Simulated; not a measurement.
# Preparing Ta2Cd2O7 (Fd-3m) as a host crystal

Before any defect goes in: Ta2Cd2O7 (Fd-3m) at rest, and how it screens a charge.

Calculated with an electronic-structure code; plane-wave PAW DFT, r2SCAN; relaxation of the host's cell and atoms; PAW set soft_1, in the first sound run; inputs show where later runs differ.

### Step 1. The starting structure

The structure is cubic, space group Fd-3m (No. 227). Conventional cell: a = 10.409 Å, b = 10.409 Å, c = 10.409 Å, α = 90.00°, β = 90.00°, γ = 90.00°. Ta has 6 O at 1.97 Å nearest. Nearest to Cd lie 8 O at 2.25 to 2.64 Å. Nearest to O lie 2 Ta at 1.97 Å and 2 Cd at 2.64 Å. Nearest to O lie 4 Cd at 2.25 Å. Farther neighbours and most contacts between anions are not listed.

### Step 2. Host cell relaxation

Lattice and positions are set free, within the symmetry that the program keeps.

The input, cell/input.yaml:

```yaml
crystal:
  lattice:
    - [0.0, 5.2047298, 5.2047298]
    - [5.2047298, 0.0, 5.2047298]
    - [5.2047298, 5.2047298, 0.0]
  atoms:
    - { symbol: Ta, position: [0.625, 0.625, 0.625] }
    - { symbol: Ta, position: [0.125, 0.625, 0.625] }
    - { symbol: Ta, position: [0.625, 0.625, 0.125] }
    - { symbol: Ta, position: [0.625, 0.125, 0.625] }
    - { symbol: Cd, position: [0.125, 0.125, 0.125] }
    - { symbol: Cd, position: [0.625, 0.125, 0.125] }
    - { symbol: Cd, position: [0.125, 0.125, 0.625] }
    - { symbol: Cd, position: [0.125, 0.625, 0.125] }
    - { symbol: O, position: [0.55714662, 0.55714662, 0.94285338] }
    - { symbol: O, position: [0.30714662, 0.30714662, 0.69285338] }
    - { symbol: O, position: [0.94285338, 0.55714662, 0.94285338] }
    - { symbol: O, position: [0.94285338, 0.55714662, 0.55714662] }
    - { symbol: O, position: [0.55714662, 0.94285338, 0.94285338] }
    - { symbol: O, position: [0.55714662, 0.94285338, 0.55714662] }
    - { symbol: O, position: [0.30714662, 0.69285338, 0.30714662] }
    - { symbol: O, position: [0.69285338, 0.30714662, 0.69285338] }
    - { symbol: O, position: [0.25, 0.25, 0.25] }
    - { symbol: O, position: [0.0, 0.0, 0.0] }
    - { symbol: O, position: [0.94285338, 0.94285338, 0.55714662] }
    - { symbol: O, position: [0.69285338, 0.30714662, 0.30714662] }
    - { symbol: O, position: [0.30714662, 0.69285338, 0.69285338] }
    - { symbol: O, position: [0.69285338, 0.69285338, 0.30714662] }
basis:
  ecutwfc: 500
  xc_grid: 2
hamiltonian:
  xc: r2scan
  pseudopotentials: { kind: paw, paw: { folder: soft_1 } }
kpoints:
  mp_grid: { grid: [5, 5, 5] }
scf:
  occupations: { method: fixed }
  max_iter: 100
relax:
  f_tol: 0.005
  max_steps: 60
  cell: {}
output:
  forces: true
  stress: true
checkpoint:
  write: "../cell.run"
  compress: false
  write_wavefunctions: false
  write_every: 100000
```

On the command line:

```sh
> dft run input.yaml --threads 8 --pin off --max-ram 15073MiB --backend cpu --events-out ev --progress --plain --runs-dir out
```

Numbers of over 12 decimals in the logs are rounded to 6 here.

The program printed:

```text
[... repeated set-up lines and file paths are left out, and long positions are rounded to six places ...]
Engine: dft, aarch64-unknown-linux-gnu
Pseudopotentials: kind: paw
Pseudopotential: Ta, paw, valence charge 13, recommended cutoff 500 eV (meta_gga), soft_1/Ta.paw
Pseudopotential: Cd, paw, valence charge 20, recommended cutoff 500 eV (meta_gga), soft_1/Cd.paw
Pseudopotential: O, paw, valence charge 6, recommended cutoff 500 eV (meta_gga), soft_1/O.paw
Functional definition: r2SCAN
  parameter k0 = 0.174
  parameter k1 = 0.065
  parameter a1 = 4.9479
  exchange = r2scan_x(k0 = k0, k1 = k1, a1 = a1)
  correlation = r2scan_c
Crystal: 22 atoms, lattice volume = 281.984 Å³
Basis set: ecut = 500 eV, 7239 PW (Γ), exchange–correlation on 108×108×108 points (8 copies of the dense FFT grid, shifted against one another)
Bands: 130, of which v1, the nominal top of the filled ones, is band 108 counted from 1 (107 counted from 0)
Symmetry: 48 space group operations
Space group: Fd-3m (ITA 227), of the structure as read, at distance tolerance 6.6e-5 Å
k-points: 10 of 125
Non-local potential: Ta, projectors of the file, l = 0: 3, l = 1: 2, l = 2: 2, l = 3: 1
Non-local potential: Cd, projectors of the file, l = 0: 3, l = 1: 2, l = 2: 2, l = 3: 1
Non-local potential: O, projectors of the file, l = 0: 2, l = 1: 2, l = 2: 1
PAW form: soft (Blöchl's): semilocal exchange-correlation on the pseudo side does not see the compensation charge
PAW frozen core: Ta, regenerated for the run's functional (the file was generated under x = pbe(κ = 0.804, μ = 0.219515), c = pbe(β = 0.066725))
PAW frozen core: Cd, regenerated for the run's functional (the file was generated under x = pbe(κ = 0.804, μ = 0.219515), c = pbe(β = 0.066725))
PAW frozen core: O, regenerated for the run's functional (the file was generated under x = pbe(κ = 0.804, μ = 0.219515), c = pbe(β = 0.066725))
PAW one-centre angular grid: Ta, 590 points (default); XC on 160 Gauss nodes
PAW one-centre angular grid: Cd, 590 points (default); XC on 160 Gauss nodes
PAW one-centre angular grid: O, 302 points (default); XC on 160 Gauss nodes
Initial density: superposition of atomic densities (chi_scale 0.1, normalization cell, long waves kept (reshape's long-wave potential 0.22 eV rms))
Initial wavefunctions: pseudopotential atomic-orbital guess
Functional: x = r2scan, c = r2scan; τ floored in thin density (d = 2e-4 eV/Å³)
SCF iter   1: F=—  HF=-80835.626636 eV  |F-HF|=—  |Δ(HF+E_count)|=         —  Δρ=8.52e-2  dr2=1.85e1  dr2_τ=1.62e0  ethr=3.10e-3  ⟨swp⟩=4.0  Hψ=3650  notcnv=0  defer=159
preconditioner: auto → Resta (q_TF=auto, 2.610 Å⁻¹)  ε∞=5.1  [insulator: Δε(μ)=2.226 eV  Ē_g=13.525 eV  n_scr=64 (ndim 8)  ℏωp=27.3 eV  f_vac=0.009  ε∞_Penn≈5.1]
SCF iter   2: F=—  HF=-80832.422814 eV  |F-HF|=—  |Δ(HF+E_count)|=    3.20e0  Δρ=3.89e-2  dr2=3.24e0  dr2_τ=5.33e-1  ethr=3.10e-3  ⟨swp⟩=3.0  Hψ=2603  notcnv=0  defer=163
SCF iter   3: F=—  HF=-80832.628450 eV  |F-HF|=—  |Δ(HF+E_count)|=   2.06e-1  Δρ=1.47e-2  dr2=5.36e-1  dr2_τ=4.01e-2  ethr=1.50e-3  ⟨swp⟩=3.1  Hψ=2134  notcnv=0  defer=184
SCF iter   4: F=—  HF=-80832.655633 eV  |F-HF|=—  |Δ(HF+E_count)|=   2.72e-2  Δρ=5.45e-3  dr2=7.86e-2  dr2_τ=1.38e-2  ethr=2.48e-4  ⟨swp⟩=2.0  Hψ=2233  notcnv=0  defer=184
SCF iter   5: F=—  HF=-80832.648991 eV  |F-HF|=—  |Δ(HF+E_count)|=   6.64e-3  Δρ=1.97e-3  dr2=8.13e-3  dr2_τ=7.10e-4  ethr=3.64e-5  ⟨swp⟩=2.1  Hψ=1816  notcnv=0  defer=196
SCF iter   6: F=—  HF=-80832.651909 eV  |F-HF|=—  |Δ(HF+E_count)|=   2.92e-3  Δρ=1.53e-3  dr2=5.94e-3  dr2_τ=6.78e-4  ethr=3.76e-6  ⟨swp⟩=2.1  Hψ=1821  notcnv=0  defer=196
SCF iter   7: F=—  HF=-80832.650807 eV  |F-HF|=—  |Δ(HF+E_count)|=   1.10e-3  Δρ=2.58e-4  dr2=1.32e-4  dr2_τ=1.44e-5  ethr=2.75e-6  ⟨swp⟩=2.0  Hψ=1806  notcnv=0  defer=170
SCF iter   8: F=—  HF=-80832.650898 eV  |F-HF|=—  |Δ(HF+E_count)|=   9.11e-5  Δρ=9.44e-5  dr2=2.29e-5  dr2_τ=1.39e-6  ethr=6.09e-8  ⟨swp⟩=2.0  Hψ=2150  notcnv=0  defer=151
SCF iter   9: F=—  HF=-80832.650713 eV  |F-HF|=—  |Δ(HF+E_count)|=   1.85e-4  Δρ=1.38e-5  dr2=5.10e-7  dr2_τ=2.28e-8  ethr=1.06e-8  ⟨swp⟩=2.0  Hψ=1940  notcnv=0  defer=150
SCF iter  10: F=-80832.650713 eV  HF=-80832.650713 eV  |F-HF|=2.88e-8  |Δ(HF+E_count)|=   1.27e-7  Δρ=5.39e-6  dr2=6.77e-8  dr2_τ=3.23e-9  ethr=4.63e-11  ⟨swp⟩=4.0  Hψ=4251  notcnv=0
SCF 1 converged in 10 iterations: F = -80832.650713 eV  dr2 = 6.77e-8
  greatest PAW one-centre occupation: 1.001 electrons in one spin orbital (limit 2), on the Cd atom at site 4 (counted from 0), in its partial waves of l = 0
relax step   1: F+E_penalty+E_count = -80832.65071325 eV  Δ(F+E_penalty+E_count) = +0.000e0 eV  max|allowed force component| = 5.109e-2 eV/Å  Δτ_max = 0.0000 Å  P = -1.162 GPa  Ω = 281.984 Å³  (10 SCF iters, dr2 threshold 1.00e-7 eV, accepted)
[... the SCF cycles and remarks between the steps are left out from here to the last step ...]
relax step   2: F+E_penalty+E_count = -80832.65715951 eV  Δ(F+E_penalty+E_count) = -6.446e-3 eV  max|allowed force component| = 1.547e-3 eV/Å  Δτ_max = 0.0014 Å  P = +0.292 GPa  Ω = 279.979 Å³  energy of the carried Pulay correction = +1.376e-3 eV  (6 SCF iters, dr2 threshold 2.20e-6 eV, accepted)
relax step   3: F+E_penalty+E_count = -80832.65727035 eV  Δ(F+E_penalty+E_count) = -1.108e-4 eV  max|allowed force component| = 7.879e-4 eV/Å  Δτ_max = 0.0013 Å  P = -0.002 GPa  Ω = 280.465 Å³  energy of the carried Pulay correction = +1.041e-3 eV  (6 SCF iters, dr2 threshold 2.13e-7 eV, accepted)
Initial wavefunctions: pseudopotential atomic-orbital guess (no wavefunctions were taken with the density)
iter 1 solved again at ethr=2.26e-8 eV; its pass at ethr=3.10e-3 eV (dr2=4.88e-5 eV) is discarded
SCF iter   1: F=—  HF=-80832.656309 eV  |F-HF|=—  |Δ(HF+E_count)|=         —  Δρ=2.03e-5  dr2=1.52e-7  dr2_τ=6.89e-7  ethr=2.26e-8  ⟨swp⟩=3.9  Hψ=7161  notcnv=0  defer=197
SCF iter   2: F=—  HF=-80832.656161 eV  |F-HF|=—  |Δ(HF+E_count)|=   1.48e-4  Δρ=1.04e-5  dr2=4.46e-8  dr2_τ=3.21e-8  ethr=7.02e-11  ⟨swp⟩=2.4  Hψ=2234  notcnv=0  defer=152
SCF iter   3: F=—  HF=-80832.656161 eV  |F-HF|=—  |Δ(HF+E_count)|=   6.89e-8  Δρ=3.07e-6  dr2=1.34e-8  dr2_τ=4.06e-9  ethr=2.06e-11  ⟨swp⟩=2.0  Hψ=1910  notcnv=0  defer=152
SCF iter   4: F=—  HF=-80832.656161 eV  |F-HF|=—  |Δ(HF+E_count)|=   1.64e-9  Δρ=5.48e-7  dr2=1.03e-9  dr2_τ=4.99e-11  ethr=6.20e-12  ⟨swp⟩=2.0  Hψ=1907  notcnv=0  defer=152
SCF iter   5: F=-80832.656161 eV  HF=-80832.656161 eV  |F-HF|=1.02e-10  |Δ(HF+E_count)|=  2.91e-10  Δρ=2.52e-7  dr2=1.49e-10  dr2_τ=2.35e-11  ethr=1.00e-12  ⟨swp⟩=4.2  Hψ=4206  notcnv=0
SCF 4 converged in 5 iterations: F = -80832.656161 eV  dr2 = 1.49e-10
relax step   4: F+E_penalty+E_count = -80832.65616108 eV  Δ(F+E_penalty+E_count) = +1.109e-3 eV  max|allowed force component| = 8.430e-4 eV/Å  Δτ_max = 0.0000 Å  P = +0.000 GPa  Ω = 280.465 Å³  stress off target by 9.05e-5 GPa  SCF on the basis re-selected at this cell (its energy is not comparable with the rows above)  (5 SCF iters)
basis re-selected at this cell: Δ(F+E_penalty+E_count) = +1.109e-3 eV, ΔP = +0.002 GPa vs the last step (what re-selecting the basis moved, of the pressure what is left beyond the Pulay correction that the steps carried, after the strain that the cell walked [...]
SCF converged after 5 iterations
Free energy (F): -80832.656161 eV
Harris-Foulkes:  -80832.656161 eV  (|F-HF|=1.02e-10)
Internal energy: -80832.656161 eV  (E = F + TS)
E sigma→0 (E₀):  -80832.656161 eV
Fermi energy:    9.135166 eV
--- Per-component energies (eV) ---
  E_band       = -2661.113352
  E_kinetic    = 5690.309846
  E_local      = -20305.149489  (includes V_loc(G=0)·N_el)
  E_nonlocal   = 1188.782971
  E_hartree    = 8634.382813
  E_xc         = -2803.428423
  E_vxc        = -3323.649095  (∫ρ·V_xc dr)
  E_paw        = -52136.151442  (= ΣΔE_a)
  E_vpaw       = -3380.702958  (= ΣTr[D̂ρ^β])
  E_aug_tail   = 0.004363  (compensation charges beyond the density's cutoff)
  E_vtau       = 200.524961  (kinetic-family band-sum trace: ∫τ·v_τ [+ j·A + Jᵃ·Aᵃ] dr)
  E_ewald      = -21095.674415
  E_core_change = -5.732386  (= ΣΔE_core)
  E_smearing   = -0.000000  (= −TS)
  E_closure    = -0.000000  (closes the sum)
  Σ components = -80832.656161   (vs F -80832.656161, Δ=0.00e0)
--- Forces (eV/Å), atoms counted from 1 ---
  atom   1  Ta    -0.00000000    -0.00000000    -0.00000000
  atom   2  Ta     0.00000000    -0.00000000     0.00000000
  atom   3  Ta     0.00000000    -0.00000000     0.00000000
  atom   4  Ta     0.00000000    -0.00000000    -0.00000000
  atom   5  Cd     0.00000000    -0.00000000     0.00000000
  atom   6  Cd     0.00000000    -0.00000000     0.00000000
  atom   7  Cd     0.00000000    -0.00000000     0.00000000
  atom   8  Cd     0.00000000    -0.00000000    -0.00000000
  atom   9  O     -0.00000000     0.00000000    -0.00084303
  atom  10  O      0.00000000    -0.00000000    -0.00084303
  atom  11  O     -0.00000000     0.00084303    -0.00000000
  atom  12  O     -0.00084303    -0.00000000    -0.00000000
  atom  13  O      0.00084303    -0.00000000     0.00000000
  atom  14  O     -0.00000000    -0.00084303    -0.00000000
  atom  15  O      0.00000000    -0.00084303     0.00000000
  atom  16  O      0.00000000     0.00084303     0.00000000
  atom  17  O      0.00000000     0.00000000     0.00000000
  atom  18  O     -0.00000000    -0.00000000    -0.00000000
  atom  19  O      0.00000000    -0.00000000     0.00084303
  atom  20  O     -0.00084303     0.00000000    -0.00000000
  atom  21  O      0.00084303     0.00000000     0.00000000
  atom  22  O      0.00000000    -0.00000000     0.00084303
  max |Σ_I F_I| component: 7.81e-18 eV/Å
--- Stress (GPa, compression-positive) ---
        0.000091      -0.000000      -0.000000
       -0.000000       0.000091      -0.000000
       -0.000000      -0.000000       0.000091
  P = ⅓ Tr σ = 0.0001 GPa (0.001 kbar)
--- Relaxed structure (3 steps of the walk, 3 accepted, 1 SCFs on fresh bases) ---
  F+E_penalty+E_count = -80832.65616108 eV   max|allowed force component| = 8.430e-4 eV/Å   (the final SCF, on the basis selected at the relaxed cell)
  cell:  # Å, volume = 280.4653 Å³
    - [0, 5.195369, 5.195369]
    - [5.195369, 0, 5.195369]
    - [5.195369, 5.195369, 0]
  atoms:
    - { symbol: Ta, position: [0.625, 0.625, 0.625] }
    - { symbol: Ta, position: [0.125, 0.625, 0.625] }
    - { symbol: Ta, position: [0.625, 0.625, 0.125] }
    - { symbol: Ta, position: [0.625, 0.125, 0.625] }
    - { symbol: Cd, position: [0.125, 0.125, 0.125] }
    - { symbol: Cd, position: [0.625, 0.125, 0.125] }
    - { symbol: Cd, position: [0.125, 0.125, 0.625] }
    - { symbol: Cd, position: [0.125, 0.625, 0.125] }
    - { symbol: O, position: [0.557138, 0.557138, 0.942862] }
    - { symbol: O, position: [0.307138, 0.307138, 0.692862] }
    - { symbol: O, position: [0.942862, 0.557138, 0.942862] }
    - { symbol: O, position: [0.942862, 0.557138, 0.557138] }
    - { symbol: O, position: [0.557138, 0.942862, 0.942862] }
    - { symbol: O, position: [0.557138, 0.942862, 0.557138] }
    - { symbol: O, position: [0.307138, 0.692862, 0.307138] }
    - { symbol: O, position: [0.692862, 0.307138, 0.692862] }
    - { symbol: O, position: [0.25, 0.25, 0.25] }
    - { symbol: O, position: [0, 0, 0] }
    - { symbol: O, position: [0.942862, 0.942862, 0.557138] }
    - { symbol: O, position: [0.692862, 0.307138, 0.307138] }
    - { symbol: O, position: [0.307138, 0.692862, 0.692862] }
    - { symbol: O, position: [0.692862, 0.692862, 0.307138] }
```

Wall time 24 s (8 threads of Arm Neoverse V1, shared host); peak memory 2.3 GiB.

Step by step:

| step | energy less that of the first step (eV) | largest force component (eV/Å) | pressure (GPa) | volume (Å³) |
| --- | --- | --- | --- | --- |
| 1 | 0.0000 | 0.0511 | -1.16 | 281.98 |
| 2 | -0.0064 | 0.0015 | 0.29 | 279.98 |
| 3 | -0.0066 | 0.0008 | 0.00 | 280.47 |
| 4* | -0.0054 | 0.0008 | 0.00 | 280.47 |

Relaxation steps marked * repeat the geometry before them on a plane-wave basis chosen anew for their cell, so energy and pressure can jump there.

Forces are held to the 48 operations that the run works with; a distortion that breaks them can't arise in this run.

| conventional cell, symmetrised | before | after | change |
| --- | --- | --- | --- |
| a (Å) | 10.409 | 10.391 | -0.2 % |
| b (Å) | 10.409 | 10.391 | -0.2 % |
| c (Å) | 10.409 | 10.391 | -0.2 % |
| volume (Å³/atom) | 12.82 | 12.75 | -0.5 % |

This step gave:

```
pressure : 9.05e-5 GPa
```

The relaxation ends with a largest force component of 8.4e-4 eV/Å and a pressure of 0.00 GPa.

(Continued in part 2 of 4.)

[Logs are printed without paths, hosts, clocks, repeated set-up lines and the standing remarks that a program may print on its own settings, such as how far it seeks lower states.]

[Hosts, paths, dates, database ids (printed as entryN), source tags and the programs' standing remarks are cut or masked in the printed files.]

[Runs of the host that timed out are not shown.]

[For some hosts the program warned that the k-mesh of the response run may be too coarse for force constants and the static dielectric constant; such warnings are not always shown.]
